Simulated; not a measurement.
**Collinear magnetic orders of VPt3**

A self-consistent run ends on one state, which hangs on the start. Several orders of VPt3 are therefore started and their energies compared.

Method: LDA; plane-wave spin-polarised DFT, collinear, default PAW files, self-consistent single point.

### Step 1. The starting structure

It takes space group Pm-3m (No. 221, cubic). Conventional cell: a = 3.870 Å, b = 3.870 Å, c = 3.870 Å, α = 90.00°, β = 90.00°, γ = 90.00°. V has 12 Pt at 2.74 Å nearest. Nearest to Pt lie 4 V at 2.74 Å and 8 Pt at 2.74 Å. Farther neighbours are not listed.

### Step 2. Run 1 (ferro ++++)

A self-consistent run from these starting moments shows which magnetic state they lead to.

All moments start parallel, the simplest order.

Input file input.yaml:

```yaml
crystal:
  lattice:
    - [3.87, 0.0, 0.0]
    - [0.0, 3.87, 0.0]
    - [0.0, 0.0, 3.87]
  atoms:
    - { symbol: V, position: [0.0, 0.0, 0.0], spin: 1.5 }
    - { symbol: Pt, position: [0.0, 0.5, 0.5], spin: 0.6 }
    - { symbol: Pt, position: [0.5, 0.0, 0.5], spin: 0.6 }
    - { symbol: Pt, position: [0.5, 0.5, 0.0], spin: 0.6 }
magnetization:
  spin_polarized: true
kpoints:
  mp_grid: { grid: [10, 10, 10] }
hamiltonian:
  xc: lda
scf:
  occupations: { method: fermi_dirac, width: 0.05 }
  lower_state_search: "off"
checkpoint:
  write: ground.run
  compress: false
  write_wavefunctions: false
  write_every: 100000
```

On the command line:

```bash
dft run input.yaml --threads 2 --pin off --max-ram 5120MiB --backend cpu --events-out ev --progress --plain --runs-dir out
```

Numbers of over 12 decimals in the logs are rounded to 6 here.

What it wrote:

```text
Engine: dft, aarch64-unknown-linux-gnu
Pseudopotentials: kind: paw
Pseudopotential: V, paw, valence charge 13, recommended cutoff 420 eV (normal), V.paw
Pseudopotential: Pt, paw, valence charge 18, recommended cutoff 420 eV (normal), Pt.paw
Functional definition: SPW92
  exchange = slater_x
  correlation = pw_c
Crystal: 4 atoms, lattice volume = 57.961 Å³
Basis set: ecut = 420 eV, 1141 PW (Γ)
Bands: 43, of which v1, the nominal top of the filled ones, is band 34 counted from 1 (33 counted from 0)
Symmetry: 48 space group operations
Space group: Pm-3m (ITA 221), of the structure as read, at distance tolerance 3.9e-5 Å
Magnetic group: BNS 221.92 (UNI 1594), of the structure as read, at distance tolerance 3.9e-5 Å
k-points: 56 of 1000
Non-local potential: V, projectors of the file, l = 0: 3, l = 1: 2, l = 2: 3, l = 3: 1
Non-local potential: Pt, projectors of the file, l = 0: 3, l = 1: 2, l = 2: 2, l = 3: 1
PAW form: soft (Blöchl's): semilocal exchange-correlation on the pseudo side does not see the compensation charge
PAW frozen core: V, regenerated for the run's functional, and the local potential with it (the file was generated under x = pbe(κ = 0.804, μ = 0.219515), c = pbe(β = 0.066725))
PAW frozen core: Pt, regenerated for the run's functional, and the local potential with it (the file was generated under x = pbe(κ = 0.804, μ = 0.219515), c = pbe(β = 0.066725))
PAW one-centre angular grid: V, 590 points (default); XC on 64 Gauss nodes
PAW one-centre angular grid: Pt, 590 points (default); XC on 64 Gauss nodes
Initial density: superposition of atomic densities (chi_scale 0.1, normalization cell, long waves kept (reshape's long-wave potential 0.00 eV rms))
Starting moments: Σ|m| = 3.3 μB on 4 of 4 sites
Initial wavefunctions: pseudopotential atomic-orbital guess
Functional: x = slater, c = lda
SCF iter   1: F=—  HF=-39608.473746 eV  |F-HF|=—  |Δ(HF+E_count)|=         —  Δρ=2.13e-1 (↑1.92e-1 ↓2.13e-1)  dr2=1.60e2  dr2_m=7.70e-1  M=1.230 μB ∫|m|=1.271 μB  β_m=0.30  ethr=3.10e-3  ⟨swp⟩=5.9  Hψ=15659  notcnv=0  defer=17
preconditioner: auto → Kerker (q_TF=auto, 2.795 Å⁻¹)  [metal: Δε(μ)=0.008 eV  Ē_g=7.665 eV  σ=0.050 eV  W_gap=0.04  n_scr=18 (ndim 8)  ℏωp=28.9 eV  f_vac=0.000  D(μ)=4.53/eV (n_scr^D=56)]
spin=Collinear: Kerker preconditioning applied to the charge; magnetization (m = ρ↑ − ρ↓) channel mixes plain (no charge-response kernel on spin).
SCF iter   2: F=—  HF=-39601.271341 eV  |F-HF|=—  |Δ(HF+E_count)|=    7.20e0  Δρ=1.38e-1 (↑1.38e-1 ↓7.35e-2)  dr2=2.66e1  dr2_m=9.85e-1  M=0.732 μB ∫|m|=0.739 μB  β_m=0.30  ethr=3.10e-3  ⟨swp⟩=3.8  Hψ=10983  notcnv=0  defer=205
SCF iter   3: F=—  HF=-39598.041609 eV  |F-HF|=—  |Δ(HF+E_count)|=    3.23e0  Δρ=6.05e-2 (↑6.05e-2 ↓4.01e-2)  dr2=4.73e0  dr2_m=2.01e-1  M=1.049 μB ∫|m|=1.068 μB  β_m=0.30  ethr=3.10e-3  ⟨swp⟩=2.7  Hψ=9160  notcnv=0  defer=174
SCF iter   4: F=—  HF=-39600.904399 eV  |F-HF|=—  |Δ(HF+E_count)|=    2.86e0  Δρ=1.56e-1 (↑1.56e-1 ↓1.47e-1)  dr2=7.88e1  dr2_m=5.73e-2  M=1.134 μB ∫|m|=1.156 μB  β_m=0.30  ethr=3.10e-3  ⟨swp⟩=3.5  Hψ=11183  notcnv=0  defer=170
SCF iter   5: F=—  HF=-39597.428242 eV  |F-HF|=—  |Δ(HF+E_count)|=    3.48e0  Δρ=3.79e-2 (↑3.28e-2 ↓3.79e-2)  dr2=3.74e0  dr2_m=5.95e-2  M=1.023 μB ∫|m|=1.050 μB  β_m=0.30  ethr=3.10e-3  ⟨swp⟩=3.0  Hψ=10619  notcnv=0  defer=165
SCF iter   6: F=—  HF=-39597.528681 eV  |F-HF|=—  |Δ(HF+E_count)|=   1.00e-1  Δρ=6.56e-2 (↑6.56e-2 ↓2.67e-2)  dr2=7.66e0  dr2_m=2.23e-1  M=1.525 μB ∫|m|=1.552 μB  β_m=0.30  ethr=3.10e-3  ⟨swp⟩=2.2  Hψ=8612  notcnv=0  defer=141
SCF iter   7: F=—  HF=-39597.215012 eV  |F-HF|=—  |Δ(HF+E_count)|=   3.14e-1  Δρ=3.20e-2 (↑3.20e-2 ↓6.13e-3)  dr2=1.02e0  dr2_m=1.09e-1  M=1.397 μB ∫|m|=1.468 μB  β_m=0.30  ethr=3.10e-3  ⟨swp⟩=2.0  Hψ=6092  notcnv=0  defer=149
SCF iter   8: F=—  HF=-39597.166898 eV  |F-HF|=—  |Δ(HF+E_count)|=   4.81e-2  Δρ=1.03e-2 (↑1.03e-2 ↓5.95e-3)  dr2=2.14e-2  dr2_m=3.42e-2  M=1.271 μB ∫|m|=1.380 μB  β_m=0.30  ethr=1.53e-3  ⟨swp⟩=2.0  Hψ=5763  notcnv=0  defer=166
SCF iter   9: F=—  HF=-39597.175174 eV  |F-HF|=—  |Δ(HF+E_count)|=   8.28e-3  Δρ=1.13e-2 (↑1.13e-2 ↓3.31e-3)  dr2=6.77e-2  dr2_m=2.75e-2  M=1.288 μB ∫|m|=1.424 μB  β_m=0.30  ethr=3.20e-5  ⟨swp⟩=1.2  Hψ=5035  notcnv=0  defer=164
Mixer restart at iter 9: flushing history
spin-set hold released at iteration 9 (site moments contracting): the magnetisation degrees of freedom join the quasi-Newton model from the next iteration; the mixer history was flushed
SCF iter  10: F=—  HF=-39597.176868 eV  |F-HF|=—  |Δ(HF+E_count)|=   1.69e-3  Δρ=6.61e-3 (↑2.92e-3 ↓6.61e-3)  dr2=2.41e-2  dr2_m=9.86e-3  M=1.221 μB ∫|m|=1.395 μB  β_m=0.30  ethr=3.20e-5  ⟨swp⟩=2.2  Hψ=7540  notcnv=0  defer=164
SCF iter  11: F=—  HF=-39597.177406 eV  |F-HF|=—  |Δ(HF+E_count)|=   5.38e-4  Δρ=6.11e-3 (↑6.11e-3 ↓3.26e-3)  dr2=8.94e-3  dr2_m=1.15e-2  M=1.258 μB ∫|m|=1.450 μB  β_m=0.16  ethr=3.20e-5  ⟨swp⟩=2.0  Hψ=5616  notcnv=0  defer=164
SCF iter  12: F=—  HF=-39597.179456 eV  |F-HF|=—  |Δ(HF+E_count)|=   2.05e-3  Δρ=3.14e-3 (↑3.14e-3 ↓2.98e-3)  dr2=2.34e-4  dr2_m=4.92e-3  M=1.242 μB ∫|m|=1.478 μB  β_m=0.47  ethr=1.33e-5  ⟨swp⟩=1.0  Hψ=4791  notcnv=0  defer=164
SCF iter  13: F=—  HF=-39597.182025 eV  |F-HF|=—  |Δ(HF+E_count)|=   2.57e-3  Δρ=3.12e-4 (↑2.13e-4 ↓3.12e-4)  dr2=9.36e-6  dr2_m=3.50e-5  M=1.234 μB ∫|m|=1.580 μB  β_m=0.73  ethr=3.49e-7  ⟨swp⟩=2.4  Hψ=8603  notcnv=0  defer=164
SCF iter  14: F=—  HF=-39597.182050 eV  |F-HF|=—  |Δ(HF+E_count)|=   2.52e-5  Δρ=6.86e-5 (↑6.86e-5 ↓1.94e-5)  dr2=3.76e-6  dr2_m=7.47e-7  M=1.234 μB ∫|m|=1.590 μB  β_m=0.81  ethr=1.40e-8  ⟨swp⟩=2.0  Hψ=7015  notcnv=0  defer=166
SCF iter  15: F=—  HF=-39597.182050 eV  |F-HF|=—  |Δ(HF+E_count)|=   2.33e-9  Δρ=1.28e-5 (↑1.28e-5 ↓4.18e-6)  dr2=1.51e-7  dr2_m=1.57e-8  M=1.234 μB ∫|m|=1.590 μB  β_m=0.90  ethr=5.61e-9  ⟨swp⟩=1.1  Hψ=4656  notcnv=0  defer=166
SCF iter  16: F=-39597.182050 eV  HF=-39597.182050 eV  |F-HF|=4.07e-10  |Δ(HF+E_count)|=   2.37e-9  Δρ=1.51e-6 (↑1.51e-6 ↓7.57e-7)  dr2=1.21e-9  dr2_m=2.66e-10  M=1.234 μB ∫|m|=1.590 μB  ethr=1.49e-10  ⟨swp⟩=2.0  Hψ=8661  notcnv=0
SCF 1 converged in 16 iterations: F = -39597.182050 eV  dr2 = 1.21e-9
  greatest PAW one-centre occupation: 1.000 electrons in one spin orbital (limit 2), on the V atom at site 0 (counted from 0), in its partial waves of l = 0
SCF converged after 16 iterations
Magnetization: 1.2337 μB (34.1168 up, 32.8832 down)
Absolute magnetization: 1.5912 μB (∫|ρ↑−ρ↓|, with the PAW one-centre terms)
Spin contamination: 0.1115 ħ² per cell (⟨S²⟩ above its minimum at these occupations)
Per-site moments (μB) at R_I (Å): [(1.283322, 1.128808), (-0.052285, 1.128808), (-0.052285, 1.128808), (-0.052285, 1.128808)]
Free energy (F): -39597.182050 eV
Harris-Foulkes:  -39597.182050 eV  (|F-HF|=4.07e-10)
Internal energy: -39597.146368 eV  (E = F + TS)
E sigma→0 (E₀):  -39597.164209 eV
Entropy (-TS):   -0.035682 eV (-8.920 meV/atom)
Fermi energy:    22.334912 eV
--- Per-component energies (eV) ---
  E_band       = -551.311812
  E_kinetic    = 2252.423381
  E_local      = -5318.780163  (includes V_loc(G=0)·N_el)
  E_nonlocal   = 576.889463
  E_hartree    = 2048.420216
  E_xc         = -912.929155
  E_vxc        = -1076.245616  (∫ρ·V_xc dr)
  E_paw        = -28593.725703  (= ΣΔE_a)
  E_vpaw       = -1082.439684  (= ΣTr[D̂ρ^β])
  E_aug_tail   = 0.000707  (compensation charges beyond the density's cutoff)
  E_ewald      = -9651.182873
  E_core_change = 1.737758  (= ΣΔE_core)
  E_smearing   = -0.035682  (= −TS)
  E_closure    = -0.000000  (closes the sum)
  Σ components = -39597.182050   (vs F -39597.182050, Δ=0.00e0)
```

Wall time 9.6 s (2 threads of Arm Neoverse V2, shared host); peak memory 0.45 GiB.

Site moment by atom:

| atom | site moment (μB) |
| --- | --- |
| V1 | 1.28 |
| Pt2 | -0.05 |
| Pt3 | -0.05 |
| Pt4 | -0.05 |

The run ends ferromagnetic, with moments up to 1.28 μB; some typed moments fell under 0.15 μB.

### Step 3. Start 2: antiferro q=(0,0,1/2) +−+−−++−

Wavevectors q are in fractions of the reciprocal vectors of the first cell as typed.

Opposed moments come next; the k mesh has the same density, so that energies compare.

This order needs a doubled cell of 8 atoms.

input.yaml, the sections that differ from step 2:

```yaml
crystal:
  lattice:
    - [3.87, 0.0, 0.0]
    - [0.0, 3.87, 0.0]
    - [0.0, 0.0, 7.74]
  atoms:
    - { symbol: V, position: [0.0, 0.0, 0.0], spin: 1.5 }
    - { symbol: V, position: [0.0, 0.0, 0.5], spin: -1.5 }
    - { symbol: Pt, position: [0.0, 0.5, 0.25], spin: 0.6 }
    - { symbol: Pt, position: [0.0, 0.5, 0.75], spin: -0.6 }
    - { symbol: Pt, position: [0.5, 0.0, 0.25], spin: -0.6 }
    - { symbol: Pt, position: [0.5, 0.0, 0.75], spin: 0.6 }
    - { symbol: Pt, position: [0.5, 0.5, 0.0], spin: 0.6 }
    - { symbol: Pt, position: [0.5, 0.5, 0.5], spin: -0.6 }
kpoints:
  mp_grid: { grid: [10, 10, 5] }
# magnetization, hamiltonian, scf, checkpoint: as in step 2
```

What it wrote:

```text
[...]
Crystal: 8 atoms, lattice volume = 115.921 Å³
Basis set: ecut = 420 eV, 2281 PW (Γ)
Bands: 85, of which v1, the nominal top of the filled ones, is band 67 counted from 1 (66 counted from 0)
Symmetry: 8 space group operations
[...]
k-points: 63 of 500 (time reversal used)
[...]
Starting moments: Σ|m| = 6.6 μB on 8 of 8 sites
Starting magnetic order: antiferromagnet; a translation exchanges its spin sublattices: spin-degenerate at every k-point
[...]
SCF iter   1: F=—  HF=-79217.055814 eV  |F-HF|=—  |Δ(HF+E_count)|=         —  Δρ=2.01e-1 (↑2.01e-1 ↓2.01e-1)  dr2=3.18e2  dr2_m=1.24e0  M=0.000 μB ∫|m|=2.774 μB  β_m=0.30  ethr=3.10e-3  ⟨swp⟩=5.2  Hψ=16115  notcnv=0  defer=130
[...]
SCF iter  17: F=-79194.174182 eV  HF=-79194.174182 eV  |F-HF|=3.25e-8  |Δ(HF+E_count)|=   4.45e-8  Δρ=2.80e-6 (↑2.80e-6 ↓2.80e-6)  dr2=3.42e-8  dr2_m=1.45e-9  M=0.000 μB ∫|m|=2.181 μB  ethr=7.46e-11  ⟨swp⟩=1.0  Hψ=10684  notcnv=0
SCF 1 converged in 17 iterations: F = -79194.174182 eV  dr2 = 3.42e-8
[...]
SCF converged after 17 iterations
Magnetization: 0.0000 μB (67.0000 up, 67.0000 down)
Absolute magnetization: 2.1880 μB (∫|ρ↑−ρ↓|, with the PAW one-centre terms)
[...]
Per-site moments (μB) at R_I (Å): [(0.939808, 1.128808), (-0.939808, 1.128808), (4.662054707423579e-7, 1.128808), (-4.662054707247653e-7, 1.128808), (-4.6620547298002456e-7, 1.128808), (4.662054729974685e-7, 1.128808), (0.00084871, 1.128808), (-0.00084871, 1.128808)]
Free energy (F): -79194.174182 eV
[...]
Internal energy: -79194.075016 eV  (E = F + TS)
E sigma→0 (E₀):  -79194.124599 eV
Entropy (-TS):   -0.099166 eV (-12.396 meV/atom)
Fermi energy:    22.420177 eV
[...]
```

The job ended after 48 s (2 threads; peak memory 0.87 GiB).

Site moment by atom:

| atom | site moment (μB) |
| --- | --- |
| V1 | 0.940 |
| V2 | -0.940 |
| Pt3 | 0.000 |
| Pt4 | 0.000 |
| Pt5 | 0.000 |
| Pt6 | 0.000 |
| Pt7 | 0.001 |
| Pt8 | -0.001 |

The run ends antiferromagnetic, with moments up to 0.940 μB; some typed moments fell under 0.15 μB, 23.7 meV an atom above the first run in free energy.

### Step 4. Order 3, typed as antiferro q=(0,1/2,1/2) +−+−+−+−

A self-consistent run from these starting moments shows which magnetic state they lead to.

This order needs a doubled cell of 8 atoms.

This run holds the same structure in another cell (b 3.870 → 7.740 Å, c 7.740 → 5.473 Å, α 90.0 → 45.0°).

input.yaml, the sections that differ from step 3:

```yaml
crystal:
  lattice:
    - [3.87, 0.0, 0.0]
    - [0.0, 7.74, 0.0]
    - [0.0, 3.87, 3.87]
  atoms:
    - { symbol: V, position: [0.0, 0.0, 0.0], spin: 1.5 }
    - { symbol: V, position: [0.0, 0.5, 0.0], spin: -1.5 }
    - { symbol: Pt, position: [0.0, 0.0, 0.5], spin: 0.6 }
    - { symbol: Pt, position: [0.0, 0.5, 0.5], spin: -0.6 }
    - { symbol: Pt, position: [0.5, 0.75, 0.5], spin: 0.6 }
    - { symbol: Pt, position: [0.5, 0.25, 0.5], spin: -0.6 }
    - { symbol: Pt, position: [0.5, 0.25, 0.0], spin: 0.6 }
    - { symbol: Pt, position: [0.5, 0.75, 0.0], spin: -0.6 }
kpoints:
  mp_grid: { grid: [10, 5, 10] }
# magnetization, hamiltonian, scf, checkpoint: as in step 3
```

What it wrote:

```text
[...]
Crystal: 8 atoms, lattice volume = 115.921 Å³
Basis set: ecut = 420 eV, 2273 PW (Γ)
Bands: 85, of which v1, the nominal top of the filled ones, is band 67 counted from 1 (66 counted from 0)
Symmetry: 4 space group operations
[...]
k-points: 108 of 500 (time reversal used)
[...]
Starting moments: Σ|m| = 6.6 μB on 8 of 8 sites
[...]
Free energy (F): -79194.136974 eV
[...]
Internal energy: -79194.027264 eV  (E = F + TS)
E sigma→0 (E₀):  -79194.082119 eV
Entropy (-TS):   -0.109710 eV (-13.714 meV/atom)
Fermi energy:    22.425959 eV
[...]
[key lines of the parts left out:]
SCF converged after 17 iterations
Magnetization: 0.0000 μB (67.0000 up, 67.0000 down)
```

Wall time 96 s (2 threads); peak memory 1.2 GiB; 3.1 min of CPU time.

Site moment by atom:

| atom | site moment (μB) |
| --- | --- |
| V1 | 0.810 |
| V2 | -0.810 |
| Pt3 | 0.000 |
| Pt4 | 0.000 |
| Pt5 | 0.000 |
| Pt6 | 0.000 |
| Pt7 | 0.000 |
| Pt8 | 0.000 |

The run ends antiferromagnetic, with moments up to 0.810 μB; some typed moments fell under 0.15 μB, 28.4 meV an atom above the first run in free energy.

### Step 5. Start 4: antiferro q=(0,0,1/2) +−+−+−+−

This order needs a doubled cell of 8 atoms.

input.yaml, the sections that differ from step 4:

```yaml
crystal:
  lattice:
    - [3.87, 0.0, 0.0]
    - [0.0, 3.87, 0.0]
    - [0.0, 0.0, 7.74]
  atoms:
    - { symbol: V, position: [0.0, 0.0, 0.0], spin: 1.5 }
    - { symbol: V, position: [0.0, 0.0, 0.5], spin: -1.5 }
    - { symbol: Pt, position: [0.0, 0.5, 0.25], spin: 0.6 }
    - { symbol: Pt, position: [0.0, 0.5, 0.75], spin: -0.6 }
    - { symbol: Pt, position: [0.5, 0.0, 0.25], spin: 0.6 }
    - { symbol: Pt, position: [0.5, 0.0, 0.75], spin: -0.6 }
    - { symbol: Pt, position: [0.5, 0.5, 0.0], spin: 0.6 }
    - { symbol: Pt, position: [0.5, 0.5, 0.5], spin: -0.6 }
kpoints:
  mp_grid: { grid: [10, 10, 5] }
# magnetization, hamiltonian, scf, checkpoint: as in step 4
```

What it wrote:

```text
[...]
Crystal: 8 atoms, lattice volume = 115.921 Å³
Basis set: ecut = 420 eV, 2281 PW (Γ)
Bands: 85, of which v1, the nominal top of the filled ones, is band 67 counted from 1 (66 counted from 0)
[... 1 set-up line left out ...]
[...]
k-points: 63 of 500 (time reversal used)
[...]
Starting moments: Σ|m| = 6.6 μB on 8 of 8 sites
[...]
Free energy (F): -79194.174182 eV
[...]
Internal energy: -79194.075017 eV  (E = F + TS)
E sigma→0 (E₀):  -79194.124599 eV
Entropy (-TS):   -0.099166 eV (-12.396 meV/atom)
Fermi energy:    22.420178 eV
[...]
[key lines of the parts left out:]
SCF converged after 17 iterations
Magnetization: 0.0000 μB (67.0000 up, 67.0000 down)
```

Wall time 48 s (2 threads); peak memory 0.87 GiB.

The run ends antiferromagnetic, with moments up to 0.940 μB; some typed moments fell under 0.15 μB, 23.7 meV an atom above the first run in free energy.

### Step 6. Run 5 (antiferro q=(0,0,1/2) +−+−−+−+)

The cell is doubled to 8 atoms to hold this order.

input.yaml, the sections that differ from step 5:

```yaml
crystal:
  lattice:
    - [3.87, 0.0, 0.0]
    - [0.0, 3.87, 0.0]
    - [0.0, 0.0, 7.74]
  atoms:
    - { symbol: V, position: [0.0, 0.0, 0.0], spin: 1.5 }
    - { symbol: V, position: [0.0, 0.0, 0.5], spin: -1.5 }
    - { symbol: Pt, position: [0.0, 0.5, 0.25], spin: 0.6 }
    - { symbol: Pt, position: [0.0, 0.5, 0.75], spin: -0.6 }
    - { symbol: Pt, position: [0.5, 0.0, 0.25], spin: -0.6 }
    - { symbol: Pt, position: [0.5, 0.0, 0.75], spin: 0.6 }
    - { symbol: Pt, position: [0.5, 0.5, 0.0], spin: -0.6 }
    - { symbol: Pt, position: [0.5, 0.5, 0.5], spin: 0.6 }
# magnetization, kpoints, hamiltonian, scf, checkpoint: as in step 5
```

What it wrote:

```text
[...]
Crystal: 8 atoms, lattice volume = 115.921 Å³
Basis set: ecut = 420 eV, 2281 PW (Γ)
Bands: 85, of which v1, the nominal top of the filled ones, is band 67 counted from 1 (66 counted from 0)
[... 1 set-up line left out ...]
[...]
k-points: 63 of 500 (time reversal used)
[...]
Starting moments: Σ|m| = 6.6 μB on 8 of 8 sites
[...]
Free energy (F): -79194.174182 eV
[...]
Internal energy: -79194.075016 eV  (E = F + TS)
E sigma→0 (E₀):  -79194.124599 eV
Entropy (-TS):   -0.099167 eV (-12.396 meV/atom)
Fermi energy:    22.420175 eV
[...]
[key lines of the parts left out:]
SCF converged after 17 iterations
Magnetization: 0.0000 μB (67.0000 up, 67.0000 down)
```

Run time: 49 s. Hardware: 2 threads; peak memory 0.87 GiB.

The run ends antiferromagnetic, with moments up to 0.940 μB; some typed moments fell under 0.15 μB, 23.7 meV an atom above the first run in free energy.

### Step 7. The states side by side

Lowest of the starts tried; no proof of the ground state; magnetic atoms are those with over 0.19 μB in the lowest state with moments; «order kept» is no where a typed moment turned over or fell under 0.15 μB. Ranking, by row:

| typed order | final state | order kept | energy over the lowest (meV an atom) | energy (meV a magnetic atom) | largest moment (μB) | net moment (μB a cell) | atoms |
| --- | --- | --- | --- | --- | --- | --- | --- |
| ferro ++++ | ferromagnetic | no | 0 | 0 | 1.283 | 1.234 | 4 |
| antiferro q=(0,0,1/2) +-+--+-+ | antiferromagnetic | no | 23.74 | 94.96 | 0.94 | 0 | 8 |
| antiferro q=(0,0,1/2) +-+--++- | antiferromagnetic | no | 23.74 | 94.96 | 0.94 | 0 | 8 |
| antiferro q=(0,0,1/2) +-+-+-+- | antiferromagnetic | no | 23.74 | 94.96 | 0.94 | 0 | 8 |
| antiferro q=(0,1/2,1/2) +-+-+-+- | antiferromagnetic | no | 28.39 | 113.6 | 0.81 | 0 | 8 |

### Step 8. Summary of results

| Property | Result |
| --- | --- |
| lowest state found | ferromagnetic (typed ferro ++++) |
| largest site moment in that state | 1.28 μB |
| net moment a cell in that state | 1.23 μB |
| next state | antiferromagnetic, 95.0 meV a magnetic atom higher |

In words: Of the runs that finished, the ferromagnetic state from the start «ferro ++++» lies lowest, with moments up to 1.28 μB, 95 meV a magnetic atom below the next, an antiferromagnetic state.

What this leaves open: Only free energies at a smearing of 0.05 eV are compared; with states at the Fermi level the differences shift at zero width. Only the starts of this study were tried; further patterns, canted and longer-period orders are not in the ranking. The cell is a database entry; whether it is the phase that this substance takes at low temperature was not checked, so the results belong to this structure alone. The program's own search for lower states was off in the run that this rests on.

[Logs and program files are shortened in this print: banners, set-up blocks, solver, clock and traceback lines can be left out without a mark of their own.]

[Logs are printed without paths, hosts, clocks, repeated set-up lines and the standing remarks that a program may print on its own settings, such as how far it seeks lower states.]

[Hosts, paths, dates, database ids (printed as entryN), source tags and the programs' standing remarks are cut or masked in the printed files.]

[Where a cell is said to come from a database of computed structures, the database is the Materials Project.]
